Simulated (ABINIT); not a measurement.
# AlP (F-43m): a self-consistent loop beyond G0W0, cycle by cycle, part 2 of 3

How far does self-consistency move the gap of AlP (F-43m)?

ABINIT 10.8.3; PBE and many-body steps on it, plane waves. Known limits of the many-body steps: not at the basis limit; coarse k mesh.

So far. Step 4 (G0W0): The gap on the mesh goes from 1.59 eV to 2.41 eV, a correction of +0.82 eV. Step 5 (evGW0, cycle 1): Against G0W0 in ABINIT (4×4×4 mesh, 307 bands, screening to 359.2 eV, Godby-Needs plasmon pole), the gap moves by +0.253 eV. This first cycle still uses the starting levels; it takes the full correction, at all points of the mesh, and its linearised value is 2.409 eV.

### 6. evGW0, cycle 2

Level of this step: evGW0 on PBE, plane waves, norm-conserving pseudopotentials (ABINIT).

The corrected levels of the last cycle go back in.

File run.abi:

```
acell 3*1.0 Angstrom
rprim 
  -0.000000000000 2.736483713000 2.736483713000
  2.736483713000 -0.000000000000 2.736483713000
  2.736483713000 2.736483713000 -0.000000000000
ntypat 2
znucl 13 15
natom 2
typat 1 2
xred 
  0.000000000000 0.000000000000 0.000000000000
  0.750000000000 0.750000000000 0.750000000000
pp_dirpath "pseudos"
pseudos "Al.upf, P.upf"
ecut 18
ngkpt 4 4 4
nshiftk 1
shiftk 0 0 0
kptopt 1
chksymbreak 0
istwfk *1
occopt 1
irdwfk 1
optdriver 4
nband 307
gwcalctyp 10
ecutsigx 18
symsigma 1
nkptgw 8
kptgw 
  0.0000000000 0.0000000000 0.0000000000
  0.2500000000 0.0000000000 0.0000000000
  0.5000000000 0.0000000000 0.0000000000
  0.2500000000 0.2500000000 0.0000000000
  0.5000000000 0.2500000000 0.0000000000
  -0.2500000000 0.2500000000 0.0000000000
  0.5000000000 0.5000000000 0.0000000000
  -0.2500000000 0.5000000000 0.2500000000
bdgw 
  1 8
  1 8
  1 8
  1 8
  1 8
  1 8
  1 8
  1 8
ecuteps 13.2
irdscr 1
ppmodel 1
irdqps 1
indata_prefix "in"
outdata_prefix "out"
tmpdata_prefix "tmp"
```

Run with:

```sh
$ OMP_NUM_THREADS=1 mpirun -n 8 abinit run.abi > log
```

The program printed:

```text
.Version 10.8.3 of ABINIT. v10.8.2 released Aug 2026.

 Symmetries : space group F-4 3 m (#216); Bravais cF (face-center cubic)
[... echo of the input left out ...]
== DATASET  1 ==================================================================
-   mpi_nproc: 8, omp_nthreads: 1 (-1 if OMP is not activated)

--- !DatasetInfo
iteration_state: {dtset: 1, }
dimensions: {natom: 2, nkpt: 8, mband: 307, nsppol: 1, nspinor: 1, nspden: 1, mpw: 1036, }
cutoff_energies: {ecut:  18.0, pawecutdg:  -1.0, }
[...]
.  kptgw no:  3; Maximum DeltaE = (  -0.239   0.003) for band index:  1
[...]
.  kptgw no:  7; Maximum DeltaE = (   0.082  -0.000) for band index:  3
.  kptgw no:  8; Maximum DeltaE = (  -0.084   0.009) for band index:  1

== END DATASET(S) ==============================================================
================================================================================

 -outvars: echo values of variables after computation  --------
           etotal      0.0000000000E+00
            nband         307
             nkpt           8
          spgroup         216
 [... the other variables as echoed above ...]

 Calculation completed.
```

Run time: 26 min. Hardware: 8 MPI ranks of Arm Neoverse N1, shared host; peak memory 2.9 GiB; 3.5 h of CPU time.

This step gave:

```
quasiparticle gap on the mesh                         : 2.536 eV
gap of the density functional on the mesh             : 1.587 eV
k of the valence top                                  : 0, 0, 0
k of the conduction bottom                            : 0.5, 0.5, 0
least direct quasiparticle gap on the computed points : 4.266 eV
```

Against the cycle before, the gap moves by −0.126 eV.

### 7. evGW0, cycle 3

run.abi is that of step 6.

The program printed:

```text
.Version 10.8.3 of ABINIT. v10.8.2 released Aug 2026.

 Symmetries : space group F-4 3 m (#216); Bravais cF (face-center cubic)
[... echo of the input left out ...]
== DATASET  1 ==================================================================
-   mpi_nproc: 8, omp_nthreads: 1 (-1 if OMP is not activated)

--- !DatasetInfo
iteration_state: {dtset: 1, }
dimensions: {natom: 2, nkpt: 8, mband: 307, nsppol: 1, nspinor: 1, nspden: 1, mpw: 1036, }
cutoff_energies: {ecut:  18.0, pawecutdg:  -1.0, }
[...]
.  kptgw no:  3; Maximum DeltaE = (   0.193   0.000) for band index:  1
[...]
.  kptgw no:  7; Maximum DeltaE = (  -0.054   0.009) for band index:  8
.  kptgw no:  8; Maximum DeltaE = (   0.080   0.011) for band index:  1

== END DATASET(S) ==============================================================
================================================================================

 -outvars: echo values of variables after computation  --------
           etotal      0.0000000000E+00
            nband         307
             nkpt           8
          spgroup         216
 [... the other variables as echoed above ...]

 Calculation completed.
```

Elapsed: 24 min, on 8 MPI ranks; peak memory 2.9 GiB; 3.2 h of CPU time.

This step gave:

```
quasiparticle gap on the mesh                         : 2.552 eV
gap of the density functional on the mesh             : 1.587 eV
k of the valence top                                  : 0, 0, 0
k of the conduction bottom                            : 0.5, 0.5, 0
least direct quasiparticle gap on the computed points : 4.284 eV
```

Against the cycle before, the gap moves by +0.016 eV.

### 8. evGW0, cycle 4

run.abi is that of step 7.

The program printed:

```text
.Version 10.8.3 of ABINIT. v10.8.2 released Aug 2026.

 Symmetries : space group F-4 3 m (#216); Bravais cF (face-center cubic)
[... echo of the input left out ...]
== DATASET  1 ==================================================================
-   mpi_nproc: 8, omp_nthreads: 1 (-1 if OMP is not activated)

--- !DatasetInfo
iteration_state: {dtset: 1, }
dimensions: {natom: 2, nkpt: 8, mband: 307, nsppol: 1, nspinor: 1, nspden: 1, mpw: 1036, }
cutoff_energies: {ecut:  18.0, pawecutdg:  -1.0, }
[...]
.  kptgw no:  3; Maximum DeltaE = (  -0.136  -0.006) for band index:  1
[...]
.  kptgw no:  7; Maximum DeltaE = (   0.029   0.010) for band index:  7
.  kptgw no:  8; Maximum DeltaE = (  -0.058   0.016) for band index:  1

== END DATASET(S) ==============================================================
================================================================================

 -outvars: echo values of variables after computation  --------
           etotal      0.0000000000E+00
            nband         307
             nkpt           8
          spgroup         216
 [... the other variables as echoed above ...]

 Calculation completed.
```

It took 24 min on 8 MPI ranks; peak memory 2.9 GiB; 3.2 h of CPU time.

Numbers from this step:

* quasiparticle gap on the mesh: 2.550 eV
* gap of the density functional on the mesh: 1.587 eV
* k of the valence top: 0, 0, 0
* k of the conduction bottom: 0.5, 0.5, 0
* least direct quasiparticle gap on the computed points: 4.282 eV

Against the cycle before, the gap moves by −0.002 eV.

### 9. Screening, 4×4×4 mesh, 307 bands, screening to 359.2 eV

This step: RPA screening on PBE, plane waves, norm-conserving pseudopotentials.

File run.abi:

```
acell 3*1.0 Angstrom
rprim 
  -0.000000000000 2.736483713000 2.736483713000
  2.736483713000 -0.000000000000 2.736483713000
  2.736483713000 2.736483713000 -0.000000000000
ntypat 2
znucl 13 15
natom 2
typat 1 2
xred 
  0.000000000000 0.000000000000 0.000000000000
  0.750000000000 0.750000000000 0.750000000000
pp_dirpath "pseudos"
pseudos "Al.upf, P.upf"
ecut 18
ngkpt 4 4 4
nshiftk 1
shiftk 0 0 0
kptopt 1
chksymbreak 0
istwfk *1
occopt 1
irdwfk 1
optdriver 3
nband 307
ecuteps 13.2
inclvkb 2
awtr 1
symchi 1
gwcalctyp 10
mbpt_sciss 1.099 eV
nqptdm 1
qptdm 
  0 0 0
indata_prefix "in"
outdata_prefix "out"
tmpdata_prefix "tmp"
```

The program printed:

```text
.Version 10.8.3 of ABINIT. v10.8.2 released Aug 2026.

 Symmetries : space group F-4 3 m (#216); Bravais cF (face-center cubic)
[... echo of the input left out ...]
== DATASET  1 ==================================================================
-   mpi_nproc: 8, omp_nthreads: 1 (-1 if OMP is not activated)

--- !DatasetInfo
iteration_state: {dtset: 1, }
dimensions: {natom: 2, nkpt: 8, mband: 307, nsppol: 1, nspinor: 1, nspden: 1, mpw: 1036, }
cutoff_energies: {ecut:  18.0, pawecutdg:  -1.0, }
electrons: {nelect:   8.00000000E+00, charge:   0.00000000E+00, occopt:   1.00000000E+00, tsmear:   1.00000000E-02, }

 SCREENING: Calculation of the susceptibility and dielectric matrices

 Based on a program developped by R.W. Godby, V. Olevano, G. Onida, and L. Reining.
 Incorporated in ABINIT by V. Olevano, G.-M. Rignanese, and M. Torrent.
.Using double precision arithmetic ; gwpc =  8

[... cell and pseudopotentials left out ...]
--------------------------------------------------------------------------------

 ==== K-mesh for the wavefunctions ====
 Number of points in the irreducible wedge :     8
[... list of points left out ...]
 Together with 24 symmetry operations and time-reversal symmetry
 yields    64 points in the full Brillouin Zone.

 ==== Q-mesh for the screening function ====
 Number of points in the irreducible wedge :     8
[... list of points left out ...]
 Together with 24 symmetry operations and time-reversal symmetry
 yields    64 points in the full Brillouin Zone.

 setmesh: FFT mesh size selected  =    25x   25x   25
          total number of points  =        15625

 vcoul_init : cutoff-mode = AUXILIARY_FUNCTION
 q-points for optical limit:   1
     1)      0.000010    0.000020    0.000030

 Dielectric matrix will be calculated only for some
 selected q points provided by the user through the input variables
 nqptdm and qptdm

- screening: taking advantage of time-reversal symmetry
- Maximum band index for partially occupied states nbvw = 4
- Remaining bands to be divided among processors   nbcw = 303
- Number of bands treated by each node ~37

 rdqps: reading QP wavefunctions of the previous step
        looking for file in_QPS
 file not found, 1st iteration initialized with KS eigenelements

 screening : performing a first self-consistency
 update of the energies in W by a scissor operator
 applying a scissor operator of [eV] :   1.099

 Number of electrons calculated from density =    8.0000; Expected =    8.0000
 average of density, n =  0.028926
 r_s =    2.0209
 omega_plasma =   16.4058 [eV]

 calculating chi0 at frequencies [eV] :
  1    0.000000E+00    0.000000E+00
  2    0.000000E+00    1.640582E+01

--------------------------------------------------------------------------------
  q-point number  1        q = ( 0.000000, 0.000000, 0.000000) [r.l.u.]
--------------------------------------------------------------------------------
[... chi0 elements left out ...]
 For q-point:  0.000010 0.000020 0.000030
  dielectric constant =   8.8917
  dielectric constant without local fields =   9.9779

  Average fulfillment of the sum rule on Im[epsilon] for q-point    1 :     98.34  [%]
[... wings left out ...]
== END DATASET(S) ==============================================================
================================================================================

 -outvars: echo values of variables after computation  --------
           etotal      0.0000000000E+00
            nband         307
             nkpt           8
          spgroup         216
 [... the other variables as echoed above ...]

 Calculation completed.
```

Wall time 8.4 s (8 MPI ranks); peak memory 1 GiB; 67 s of CPU time.

This step gave:

- ε∞ with local fields, on this mesh, along the program's q direction: 8.892
- the same without local fields: 9.978
- plasma frequency: 16.41 eV
- plane waves in the screening matrix: 609

This screening uses the functional's bands under a rigid shift, the mean opening of the cycle before.

### 10. Screening, 4×4×4 mesh, 307 bands, screening to 359.2 eV

This step: RPA screening on PBE from quasiparticle energies, plane waves, norm-conserving pseudopotentials.

run.abi: that of step 9 with these lines changed.

```diff
@@ -29,7 +29,13 @@
 symchi 1
+irdqps 1
 gwcalctyp 10
-mbpt_sciss 1.099 eV
-nqptdm 1
+nqptdm 7
 qptdm 
-  0 0 0
+  0.2500000000 0.0000000000 0.0000000000
+  0.5000000000 0.0000000000 0.0000000000
+  0.2500000000 0.2500000000 0.0000000000
+  0.5000000000 0.2500000000 0.0000000000
+  -0.2500000000 0.2500000000 0.0000000000
+  0.5000000000 0.5000000000 0.0000000000
+  -0.2500000000 0.5000000000 0.2500000000
 indata_prefix "in"
```

File mrgscr.stdin:

```
2
merged
q0_SCR
out_SCR
1
```

Run with:

```sh
$ OMP_NUM_THREADS=1 mpirun -n 8 abinit run.abi > log; mrgscr < mrgscr.stdin
```

The program printed:

```text
.Version 10.8.3 of ABINIT. v10.8.2 released Aug 2026.

 Symmetries : space group F-4 3 m (#216); Bravais cF (face-center cubic)
[... echo of the input left out ...]
== DATASET  1 ==================================================================
-   mpi_nproc: 8, omp_nthreads: 1 (-1 if OMP is not activated)

--- !DatasetInfo
iteration_state: {dtset: 1, }
dimensions: {natom: 2, nkpt: 8, mband: 307, nsppol: 1, nspinor: 1, nspden: 1, mpw: 1036, }
cutoff_energies: {ecut:  18.0, pawecutdg:  -1.0, }
[...]
q-point number  1        q = ( 0.250000, 0.000000, 0.000000) [r.l.u.]
--------------------------------------------------------------------------------
[... chi0 elements left out ...]
  Average fulfillment of the sum rule on Im[epsilon] for q-point    2 :    104.74  [%]

--------------------------------------------------------------------------------
  q-point number  2        q = ( 0.500000, 0.000000, 0.000000) [r.l.u.]
--------------------------------------------------------------------------------
[... chi0 elements left out ...]
  Average fulfillment of the sum rule on Im[epsilon] for q-point    3 :    100.73  [%]

 [... 5 further q-points ...]
```

The job ended after 76 s (8 MPI ranks; peak memory 1.4 GiB; 10 min of CPU time).

This step gave:

```
plasma frequency                    : 16.41 eV
plane waves in the screening matrix : 609
```

This screening reads the quasiparticle levels of the cycle before.

### 11. evGW, cycle 1

This step: evGW on PBE, plane waves, norm-conserving pseudopotentials.

run.abi: that of step 10 with these lines changed.

```diff
@@ -23,12 +23,10 @@
 irdwfk 1
-optdriver 3
+optdriver 4
 nband 307
-ecuteps 13.2
-inclvkb 2
-awtr 1
-symchi 1
-irdqps 1
 gwcalctyp 10
-nqptdm 7
-qptdm 
+ecutsigx 18
+symsigma 1
+nkptgw 8
+kptgw 
+  0.0000000000 0.0000000000 0.0000000000
   0.2500000000 0.0000000000 0.0000000000
@@ -40,2 +38,15 @@
   -0.2500000000 0.5000000000 0.2500000000
+bdgw 
+  1 8
+  1 8
+  1 8
+  1 8
+  1 8
+  1 8
+  1 8
+  1 8
+ecuteps 13.2
+irdscr 1
+ppmodel 1
+irdqps 1
 indata_prefix "in"
```

Run with:

```sh
$ OMP_NUM_THREADS=1 mpirun -n 8 abinit run.abi > log
```

The program printed:

```text
.Version 10.8.3 of ABINIT. v10.8.2 released Aug 2026.

 Symmetries : space group F-4 3 m (#216); Bravais cF (face-center cubic)
[... echo of the input left out ...]
== DATASET  1 ==================================================================
-   mpi_nproc: 8, omp_nthreads: 1 (-1 if OMP is not activated)

--- !DatasetInfo
iteration_state: {dtset: 1, }
dimensions: {natom: 2, nkpt: 8, mband: 307, nsppol: 1, nspinor: 1, nspden: 1, mpw: 1036, }
cutoff_energies: {ecut:  18.0, pawecutdg:  -1.0, }
[...]
.  kptgw no:  3; Maximum DeltaE = (  -0.149  -0.000) for band index:  2
[...]
.  kptgw no:  7; Maximum DeltaE = (   0.221  -0.011) for band index:  7
.  kptgw no:  8; Maximum DeltaE = (  -0.269   0.055) for band index:  1

== END DATASET(S) ==============================================================
================================================================================

 -outvars: echo values of variables after computation  --------
           etotal      0.0000000000E+00
            nband         307
             nkpt           8
          spgroup         216
 [... the other variables as echoed above ...]

 Calculation completed.
```

Elapsed: 24 min, on 8 MPI ranks; peak memory 2.9 GiB; 3.2 h of CPU time.

This step gave:

- quasiparticle gap on the mesh: 2.711 eV
- gap of the density functional on the mesh: 1.587 eV
- k of the valence top: 0, 0, 0
- k of the conduction bottom: 0.5, 0.5, 0
- least direct quasiparticle gap on the computed points: 4.465 eV

Against G0W0 in ABINIT (4×4×4 mesh, 307 bands, screening to 359.2 eV, Godby-Needs plasmon pole), the gap moves by +0.302 eV.

### 12. Screening, 4×4×4 mesh, 307 bands, screening to 359.2 eV

This step: RPA screening on PBE, plane waves, norm-conserving pseudopotentials.

File run.abi:

```
acell 3*1.0 Angstrom
rprim 
  -0.000000000000 2.736483713000 2.736483713000
  2.736483713000 -0.000000000000 2.736483713000
  2.736483713000 2.736483713000 -0.000000000000
ntypat 2
znucl 13 15
natom 2
typat 1 2
xred 
  0.000000000000 0.000000000000 0.000000000000
  0.750000000000 0.750000000000 0.750000000000
pp_dirpath "pseudos"
pseudos "Al.upf, P.upf"
ecut 18
ngkpt 4 4 4
nshiftk 1
shiftk 0 0 0
kptopt 1
chksymbreak 0
istwfk *1
occopt 1
irdwfk 1
optdriver 3
nband 307
ecuteps 13.2
inclvkb 2
awtr 1
symchi 1
gwcalctyp 10
mbpt_sciss 1.292 eV
nqptdm 1
qptdm 
  0 0 0
indata_prefix "in"
outdata_prefix "out"
tmpdata_prefix "tmp"
```

The program printed:

```text
.Version 10.8.3 of ABINIT. v10.8.2 released Aug 2026.

 Symmetries : space group F-4 3 m (#216); Bravais cF (face-center cubic)
[... echo of the input left out ...]
== DATASET  1 ==================================================================
-   mpi_nproc: 8, omp_nthreads: 1 (-1 if OMP is not activated)

--- !DatasetInfo
iteration_state: {dtset: 1, }
dimensions: {natom: 2, nkpt: 8, mband: 307, nsppol: 1, nspinor: 1, nspden: 1, mpw: 1036, }
cutoff_energies: {ecut:  18.0, pawecutdg:  -1.0, }
[...]
[... chi0 elements left out ...]
 For q-point:  0.000010 0.000020 0.000030
  dielectric constant =   8.6413
  dielectric constant without local fields =   9.6758

  Average fulfillment of the sum rule on Im[epsilon] for q-point    1 :     98.99  [%]
[... wings left out ...]
== END DATASET(S) ==============================================================
================================================================================

 -outvars: echo values of variables after computation  --------
           etotal      0.0000000000E+00
            nband         307
             nkpt           8
          spgroup         216
 [... the other variables as echoed above ...]

 Calculation completed.
```

Wall time 8.3 s (8 MPI ranks); peak memory 1.1 GiB.

This step gave:

- ε∞ with local fields, on this mesh, along the program's q direction: 8.641
- the same without local fields: 9.676
- plasma frequency: 16.41 eV
- plane waves in the screening matrix: 609

This screening uses the functional's bands under a rigid shift, the mean opening of the cycle before.

(Part 2 of 3 ends here.)

[Paths, hosts, dates, memory and timing lines, banners, echoed tables and standing remarks are left out of the program output.]

[Logs are printed without paths, hosts, clocks, repeated set-up lines and the standing remarks that a program may print on its own settings, such as how far it seeks lower states.]

[Runs of the session that timed out or met a known fault of the program may be left out.]

[Hosts, paths, dates, database ids (printed as entryN), source tags and the programs' standing remarks are cut or masked in the printed files.]

[G0W0 gaps are taken among the corrected bands and points alone; a level outside them can change the order at an edge.]

[Where the unnamed code stands beside ABINIT at settings called matched, ABINIT's density can come from a denser mesh and the files from another edition; pairs whose starting gaps differed by over 0.03 eV were left out, so agreement reads better than it is.]
